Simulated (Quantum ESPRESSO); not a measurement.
# Angle-resolved view of the (100) face of fcc Cu (8-atom slab)

How far below the vacuum do the levels of the (100) face of fcc Cu (8-atom slab) lie, and where along the normal do they sit?

From the literature, measured:
- Work function, clean Cu(100) surface: 4.65 eV (UPS (He I) secondary electron cut-off, normal emission; single crystal cleaned by Ar+ bombardment and annealing in UHV). “Self-assembly of the chiral donor-acceptor molecule DCzDCN on Cu(100)”, 2023, arxiv:2310.19534.
- Work function, bare Cu(100) surface: 4.73 eV (clean single crystal surface, literature value; cited literature value, quoted in passing; measurement method and temperature not given). Quoted in “Contrasting Mechanisms for Photodissociation of Methyl Halides Adsorbed on Thin Films of C6H6 and C6F6”, 2021, arxiv:2101.10381.

Main program and level: Quantum ESPRESSO 7.5; DFT, PBEsol, plane waves, ultrasoft GBRV pseudopotentials, scalar-relativistic.

## 1. Set-up

The cell holds 8 atoms: 8 Cu. Cell: a = 2.556 Å, b = 2.556 Å, c = 26.652 Å, α = 90.0°, β = 90.0°, γ = 90.0°. It derives from Cu. How the cell was made: stoichiometric; both faces alike; layers: 8. Regions: L1, 1 atom (1 Cu); L2, 1 atom (1 Cu); L3, 1 atom (1 Cu); mid, 2 atoms (2 Cu); rest, 3 atoms (3 Cu). Vacuum lies along c.

## 2. Relaxing the atoms

The cut or typed positions aren't at rest, and spectra shift with geometry, so the relaxation comes first. 2 atoms are held to stand for the bulk.

The input, relax.in:

```
&control
  calculation = 'relax'
  prefix = 'pes'
  outdir = './tmp'
  pseudo_dir = './pp'
  tprnfor = .true.
  nstep = 45
  forc_conv_thr = 0.00117
/
&system
  ibrav = 0
  nat = 8
  ntyp = 1
  ecutwfc = 40.0
  ecutrho = 200.0
  occupations = 'smearing'
  nbnd = 84
  smearing = 'fd'
  degauss = 0.00367
/
&electrons
  conv_thr = 4.8e-08
  mixing_beta = 0.3
  electron_maxstep = 120
  mixing_mode = 'local-TF'
/
&ions
/
ATOMIC_SPECIES
Cu 63.5460 cu_pbesol_v1.2.uspp.F.UPF
CELL_PARAMETERS angstrom
 2.556191014 0.000000000 0.000000000
 0.000000000 2.556191014 0.000000000
 0.000000000 0.000000000 26.652500000
ATOMIC_POSITIONS crystal
Cu 0.000000000 0.000000000 0.737360473
Cu 0.500000000 0.500000000 0.669543195
Cu 0.000000000 0.000000000 0.601725917
Cu 0.500000000 0.500000000 0.533908639 0 0 0
Cu 0.000000000 0.000000000 0.466091361 0 0 0
Cu 0.500000000 0.500000000 0.398274083
Cu 0.000000000 0.000000000 0.330456805
Cu 0.500000000 0.500000000 0.262639527
K_POINTS automatic
12 12 1 0 0 0
```

Started as:

```
$ OMP_NUM_THREADS=1 mpirun -n 4 pw.x -nk 4 -in relax.in > relax.out
```

What it wrote:

```text
Program PWSCF v.7.5 starts

     This program is part of the open-source Quantum ESPRESSO suite
     for quantum simulation of materials; please cite
         "P. Giannozzi et al., J. Phys.:Condens. Matter 21 395502 (2009);
         "P. Giannozzi et al., J. Phys.:Condens. Matter 29 465901 (2017);
         "P. Giannozzi et al., J. Chem. Phys. 152 154105 (2020);
          URL
     in publications or presentations arising from this work. More details at

     Parallel version (MPI & OpenMP), running on       4 processor cores
     Number of MPI processes:                 4
     Threads/MPI process:                     1

     MPI processes distributed on     1 nodes
     519285 MiB available memory on the printing compute node when the environment starts

     Current dimensions of program PWSCF are:
     Max number of different atomic species (ntypx) = 10
     Max number of k-points (npk) =  40000
     Max angular momentum in pseudopotentials (lmaxx) =  4
     Message from routine setup:
     using ibrav=0 with symmetry is DISCOURAGED, use correct ibrav instead

     K-points division:     npool     =       4
     Subspace diagonalization in iterative solution of the eigenvalue problem:
     a serial algorithm will be used

     G-vector sticks info
     --------------------
     sticks:   dense  smooth     PW     G-vecs:    dense   smooth      PW
     Sum         373     293     97                56167    40247    7613

     Using Slab Decomposition

     bravais-lattice index     =            0
     lattice parameter (alat)  =       4.8305  a.u.
     unit-cell volume          =    1175.2254 (a.u.)^3
     number of atoms/cell      =            8
     number of atomic types    =            1
     number of electrons       =       152.00
     number of Kohn-Sham states=           84
     kinetic-energy cutoff     =      40.0000  Ry
     charge density cutoff     =     200.0000  Ry
     scf convergence threshold =      4.8E-08
     mixing beta               =       0.3000
     number of iterations used =            8  local-TF  mixing
     energy convergence thresh.=      1.0E-04
     force convergence thresh. =      1.2E-03
     Exchange-correlation= SLA  PW   PSX  PSC
                           (   1   4  10   8   0   0   0)
     nstep                     =           45

     celldm(1)=   4.830501  celldm(2)=   0.000000  celldm(3)=   0.000000
     celldm(4)=   0.000000  celldm(5)=   0.000000  celldm(6)=   0.000000

     crystal axes: (cart. coord. in units of alat)
               a(1) = (   1.000000   0.000000   0.000000 )
               a(2) = (   0.000000   1.000000   0.000000 )
               a(3) = (   0.000000   0.000000  10.426646 )

     reciprocal axes: (cart. coord. in units 2 pi/alat)
               b(1) = (  1.000000  0.000000  0.000000 )
               b(2) = (  0.000000  1.000000  0.000000 )
               b(3) = (  0.000000  0.000000  0.095908 )

     PseudoPot. # 1 for Cu read from file:
     ./pp/cu_pbesol_v1.2.uspp.F.UPF
     Pseudo is Ultrasoft + core correction, Zval = 19.0
     Generated by new atomic code, or converted to UPF format
     Using radial grid of  867 points,  6 beta functions with:
                l(1) =   0
                l(2) =   0
                l(3) =   1
                l(4) =   1
                l(5) =   2
                l(6) =   2
     Q(r) pseudized with  8 coefficients,  rinner =    1.150   1.150   1.150
                                                       1.150   1.150

     atomic species   valence    mass     pseudopotential
     Cu               19.00    63.54600     Cu( 1.00)

     16 Sym. Ops., with inversion, found ( 8 have fractional translation)

   Cartesian axes

     site n.     atom                  positions (alat units)
         1        Cu     tau(   1) = (   0.0000000   0.0000000   7.6881970  )
         2        Cu     tau(   2) = (   0.5000000   0.5000000   6.9810902  )
         3        Cu     tau(   3) = (   0.0000000   0.0000000   6.2739834  )
         4        Cu     tau(   4) = (   0.5000000   0.5000000   5.5668766  )
         5        Cu     tau(   5) = (   0.0000000   0.0000000   4.8597698  )
         6        Cu     tau(   6) = (   0.5000000   0.5000000   4.1526631  )
         7        Cu     tau(   7) = (   0.0000000   0.0000000   3.4455563  )
         8        Cu     tau(   8) = (   0.5000000   0.5000000   2.7384495  )

     number of k points=    28  Fermi-Dirac smearing, width (Ry)=  0.0037
                       cart. coord. in units 2pi/alat
        k(    1) = (   0.0000000   0.0000000   0.0000000), wk =   0.0138889
        k(    2) = (   0.0000000   0.0833333   0.0000000), wk =   0.0555556
        k(    3) = (   0.0000000   0.1666667   0.0000000), wk =   0.0555556
        k(    4) = (   0.0000000   0.2500000   0.0000000), wk =   0.0555556
        k(    5) = (   0.0000000   0.3333333   0.0000000), wk =   0.0555556
        k(    6) = (   0.0000000   0.4166667   0.0000000), wk =   0.0555556
        k(    7) = (   0.0000000  -0.5000000   0.0000000), wk =   0.0277778
        k(    8) = (   0.0833333   0.0833333   0.0000000), wk =   0.0555556
        k(    9) = (   0.0833333   0.1666667   0.0000000), wk =   0.1111111
        k(   10) = (   0.0833333   0.2500000   0.0000000), wk =   0.1111111
        k(   11) = (   0.0833333   0.3333333   0.0000000), wk =   0.1111111
        k(   12) = (   0.0833333   0.4166667   0.0000000), wk =   0.1111111
        k(   13) = (   0.0833333  -0.5000000   0.0000000), wk =   0.0555556
        k(   14) = (   0.1666667   0.1666667   0.0000000), wk =   0.0555556
        k(   15) = (   0.1666667   0.2500000   0.0000000), wk =   0.1111111
        k(   16) = (   0.1666667   0.3333333   0.0000000), wk =   0.1111111
[...]
k(   21) = (   0.2500000   0.4166667   0.0000000), wk =   0.1111111
        k(   22) = (   0.2500000  -0.5000000   0.0000000), wk =   0.0555556
        k(   23) = (   0.3333333   0.3333333   0.0000000), wk =   0.0555556
        k(   24) = (   0.3333333   0.4166667   0.0000000), wk =   0.1111111
        k(   25) = (   0.3333333  -0.5000000   0.0000000), wk =   0.0555556
        k(   26) = (   0.4166667   0.4166667   0.0000000), wk =   0.0555556
        k(   27) = (   0.4166667  -0.5000000   0.0000000), wk =   0.0555556
        k(   28) = (  -0.5000000  -0.5000000   0.0000000), wk =   0.0138889

     Dense  grid:    56167 G-vectors     FFT dimensions: (  24,  24, 240)

     Smooth grid:    40247 G-vectors     FFT dimensions: (  20,  20, 216)

     Estimated max dynamical RAM per process >     141.40 MB

     Estimated total dynamical RAM >     524.47 MB

[...]
k = 0.4167-0.5000 0.0000 (  5060 PWs)   bands (ev):

[...]
k =-0.5000-0.5000 0.0000 (  
[... cut ...]
is F=E-TS. E is the sum of the following terms:
     one-electron contribution =  -25716.73985475 Ry
     hartree contribution      =   12896.39011438 Ry
     xc contribution           =    -307.11338038 Ry
     ewald contribution        =    9899.49391882 Ry

     convergence has been achieved in  19 iterations

[...]
Forces acting on atoms (cartesian axes, Ry/au):

     atom    1 type  1   force =     0.00000000    0.00000000   -0.00000113
     atom    2 type  1   force =     0.00000000    0.00000000    0.00335482
     atom    3 type  1   force =     0.00000000    0.00000000   -0.00805702
     atom    4 type  1   force =     0.00000000    0.00000000   -0.00443555
     atom    5 type  1   force =     0.00000000    0.00000000    0.00443555
     atom    6 type  1   force =     0.00000000    0.00000000    0.00805702
     atom    7 type  1   force =     0.00000000    0.00000000   -0.00335482
     atom    8 type  1   force =     0.00000000    0.00000000    0.00000113

     Total force =     0.012343     Total SCF correction =     0.000148
     Energy error            =      2.4E-04 Ry
     Gradient error          =      8.1E-03 Ry/Bohr

     number of scf cycles    =  14
     number of bfgs steps    =  13

     energy             old  =   -3227.9714969351 Ry
     energy             new  =   -3227.9717359504 Ry

     CASE: energy            _new < energy            _old

     new trust radius        =       0.0336863050 bohr
     new conv_thr            =       0.0000000011 Ry

ATOMIC_POSITIONS (crystal)
Cu               0.0000000000        0.0000000000        0.7288012081
Cu               0.5000000000        0.5000000000        0.6651652118
Cu               0.0000000000        0.0000000000        0.5999012862
Cu               0.5000000000        0.5000000000        0.5339086390    0   0   0
Cu               0.0000000000        0.0000000000        0.4660913610    0   0   0
Cu               0.5000000000        0.5000000000        0.4000987138
Cu               0.0000000000        0.0000000000        0.3348347882
Cu               0.5000000000        0.5000000000        0.2711987919

     XML data file
     NEW-OLD atomic charge density approx. for the potential

[...]
per-process dynamical memory:   115.5 Mb

     Self-consistent Calculation

[...]
c_bands:  2 eigenvalues not converged
[...]
total energy              =   -3227.97194148 Ry
     estimated scf accuracy    <       0.00003644 Ry

     iteration # 11     ecut=    40.00 Ry     beta= 0.30
     Davidson diagonalization with overlap
     ethr =  2.40E-08,  avg # of iterations =  2.0

     negative rho (up, down):  1.658E-05 0.000E+00

     total cpu time spent up to now is     1164.7 secs

     total energy              =   -3227.97196089 Ry
     estimated scf accuracy    <       0.00000919 Ry

     iteration # 12     ecut=    40.00 Ry     beta= 0.30
     Davidson diagonalization with overlap
     ethr =  6.05E-09,  avg # of iterations =  3.4

     negative rho (up, down):  1.526E-05 0.000E+00

     total cpu time spent up to now is     1168.4 secs

     total energy              =   -3227.97196468 Ry
     estimated scf accuracy    <       0.00000178 Ry

     iteration # 13     ecut=    40.00 Ry     beta= 0.30
     Davidson diagonalization with overlap
     ethr =  1.17E-09,  avg # of iterations =  2.0

     negative rho (up, down):  4.549E-05 0.000E+00

     total cpu time spent up to now is     1171.8 secs

     total energy              =   -3227.97196889 Ry
     estimated scf accuracy    <       0.00000097 Ry

     iteration # 14     ecut=    40.00 Ry     beta= 0.30
     Davidson diagonalization with overlap
     ethr =  6.38E-10,  avg # of iterations =  2.8

     negative rho (up, down):  7.588E-05 0.000E+00

     total cpu time spent up to now is     1175.4 secs

     total energy              =   -3227.97196902 Ry
     estimated scf accuracy    <       0.00000011 Ry

     iteration # 15     ecut=    40.00 Ry     beta= 0.30
     Davidson diagonalization with overlap
     ethr =  7.38E-11,  avg # of iterations =  2.1

     negative rho (up, down):  7.552E-05 0.000E+00

     total cpu time spent up to now is     1179.1 secs

     total energy              =   -3227.97196904 Ry
     estimated scf accuracy    <       0.00000002 Ry

     iteration # 16     ecut=    40.00 Ry     beta= 0.30
     Davidson diagonalization with overlap
     ethr =  1.29E-11,  avg # of iterations =  1.6

     negative rho (up, down):  7.450E-05 0.000E+00

     total cpu time spent up to now is     1182.5 secs

     total energy              =   -3227.97196905 Ry
     estimated scf accuracy    <       0.00000001 Ry

     iteration # 17     ecut=    40.00 Ry     beta= 0.30
     Davidson diagonalization with overlap
     ethr =  6.81E-12,  avg # of iterations =  2.7

     negative rho (up, down):  7.399E-05 0.000E+00

     total cpu time spent up to now is     1186.3 secs

     total energy              =   -3227.97196905 Ry
     estimated scf accuracy    <          2.7E-09 Ry

     iteration # 18     ecut=    40.00 Ry     beta= 0.30
     Davidson diagonalization with overlap
     ethr =  1.78E-12,  avg # of iterations =  2.0

     negative rho (up, down):  7.397E-05 0.000E+00

     total cpu time spent up to now is     1189.5 secs

     End of self-consistent calculation

[...]
k = 0.0000 0.3333 0.0000 (  5044 PWs)   bands (ev):

[...]
k = 0.0000 0.4167 0.0000 (  5042 PWs)   bands (ev):

[...]
9.9928  10.1443  11.1599  11.4700

          k = 0.0000-0.5000 0.0000 (  5062 PWs)   bands (ev):

  -105.8013-105.8013-105.7496-105.7496-105.7054-105.7054-105.2993-105.2993
[...]
9.8653   9.8653  11.1286  11.1286

          k = 0.0833 0.0833 0.0000 (  4953 PWs)   bands (ev):

  -105.8062-105.8062-105.7538-105.7537-105.7132-105.7045-105.3033-105.3033
[...]
8.8110  11.2163  11.6395  12.7965

          k = 0.0833 0.1667 0.0000 (  4976 PWs)   bands (ev):

  -105.8052-105.8052-105.7529-105.7528-105.7120-105.7042-105.3025-105.3025
[...]
9.6476  11.7103  12.1113  13.2854

          k = 0.0833 0.2500 0.0000 (  4996 PWs)   bands (ev):

  -105.8038-105.8038-105.7517-105.7516-105.7103-105.7039-105.3013-105.3013
[...]
10.7778  12.4629  12.5328  12.9387

          k = 0.0833 0.3333 0.0000 (  5035 PWs)   bands (ev):

  -105.8024-105.8024-105.7505-105.7505-105.7084-105.7038-105.3001-105.3001
[...]
10.7500  10.8242  11.7686  12.1049

          k = 0.0833 0.4167 0.0000 (  5043 PWs)   bands (ev):

  -105.8014-105.8014-105.7496-105.7496-105.7065-105.7042-105.2993-105.2993
[...]
10.0913  10.2731  11.2428  11.5796

          k = 0.0833-0.5000 0.0000 (  5030 PWs)   bands (ev):

  -105.8010-105.8010-105.7493-105.7493-105.7051-105.7051-105.2990-105.2990
[...]
-63.3065 -63.3065 -63.2678 -63.2678 -63.2627 -63.2627 -63.2304 -63.2304
   -63.2204 -63.2204 -62.8962 -62.8962 -62.8401 -62.8401 -62.8238 -62.8238
     1.4119   1.4119   1.4662   1.4662   1.6446   1.6446   2.1306   2.1306
     3.0043   3.0043   3.0914   3.0914   3.2009   3.2009   3.2860   3.2860
     3.3833   3.3833   3.5145   3.5145   3.6028   3.6028   3.7821   3.7821
     3.8961   3.8961   3.9558   3.9558   4.1762   4.1762   4.5072   4.5072
     4.6258   4.6258   4.8289   4.8289   4.9189   4.9189   4.9674   4.9674
     6.1895   6.1895   6.2438   6.2438   6.3611   6.3611   6.6877   6.6877
     9.9702   9.9702  11.2144  11.2144

          k = 0.1667 0.1667 0.0000 (  5001 PWs)   bands (ev):

  -105.8042-105.8042-105.7520-105.7520-105.7109-105.7039-105.3016-105.3016
   -63.3628 -63.3627 -63.3396 -63.3394 -63.3366 -63.33
[key lines of the parts left out:]
the Fermi energy is     6.4931 ev
```

Wall time 22 min (4 MPI ranks of Intel Xeon Platinum 8488C (Sapphire Rapids), shared host).

The steps of the relaxation:

```csv
step,energy less that of the first step (eV),largest force (eV/Å)
1,0.0000,0.4156
2,-0.0089,0.3697
3,-0.0168,0.3429
4,-0.0263,0.2756
5,-0.0356,0.1775
6,-0.0409,0.2280
7,-0.0429,0.2259
8,-0.0450,0.2159
9,-0.0485,0.1916
10,-0.0533,0.1515
11,-0.0586,0.1288
12,-0.0636,0.1927
13,-0.0667,0.2182
14,-0.0700,0.2072
15,-0.0732,0.1804
16,-0.0751,0.2318
17,-0.0754,0.2317
```

The atoms that moved most (Å):

```csv
atom,dx,dy,dz,length
Cu8,0.000,0.000,0.224,0.224
Cu1,0.000,0.000,-0.224,0.224
Cu7,0.000,0.000,0.112,0.112
Cu2,0.000,0.000,-0.112,0.112
Cu6,0.000,0.000,0.063,0.063
Cu3,0.000,0.000,-0.063,0.063
```

Final coordinates:

```cif
data_structure
_symmetry_space_group_name_H-M 'P 1'
_symmetry_Int_Tables_number 1
_cell_length_a 2.5562
_cell_length_b 2.5562
_cell_length_c 26.6525
_cell_angle_alpha 90.000
_cell_angle_beta 90.000
_cell_angle_gamma 90.000
_cell_volume 174.15
loop_
_atom_site_label
_atom_site_type_symbol
_atom_site_fract_x
_atom_site_fract_y
_atom_site_fract_z
_atom_site_occupancy
Cu1 Cu 0.00000 0.00000 0.72896 1
Cu2 Cu 0.50000 0.50000 0.66534 1
Cu3 Cu 0.00000 0.00000 0.59938 1
Cu4 Cu 0.50000 0.50000 0.53391 1
Cu5 Cu 0.00000 0.00000 0.46609 1
Cu6 Cu 0.50000 0.50000 0.40062 1
Cu7 Cu 0.00000 0.00000 0.33466 1
Cu8 Cu 0.50000 0.50000 0.27104 1
```

Numbers from this step:

* free energy: -43918.7983 eV
* Fermi energy: 6.522 eV

The relaxation ends 9.4 meV an atom lower, with a reported largest force of 0.23 eV/Å.

[end of part 1 of 5]

[Logs are printed without paths, hosts, clocks, repeated set-up lines and the standing remarks that a program may print on its own settings, such as how far it seeks lower states.]

[Hosts, paths, dates, database ids (printed as entryN), source tags and the programs' standing remarks are cut or masked in the printed files.]

[Maps of the electrostatic potential energy from the unnamed code leave out the sawtooth potential of an applied field or a dipole correction, so their vacuum need not be flat; work functions include it.]
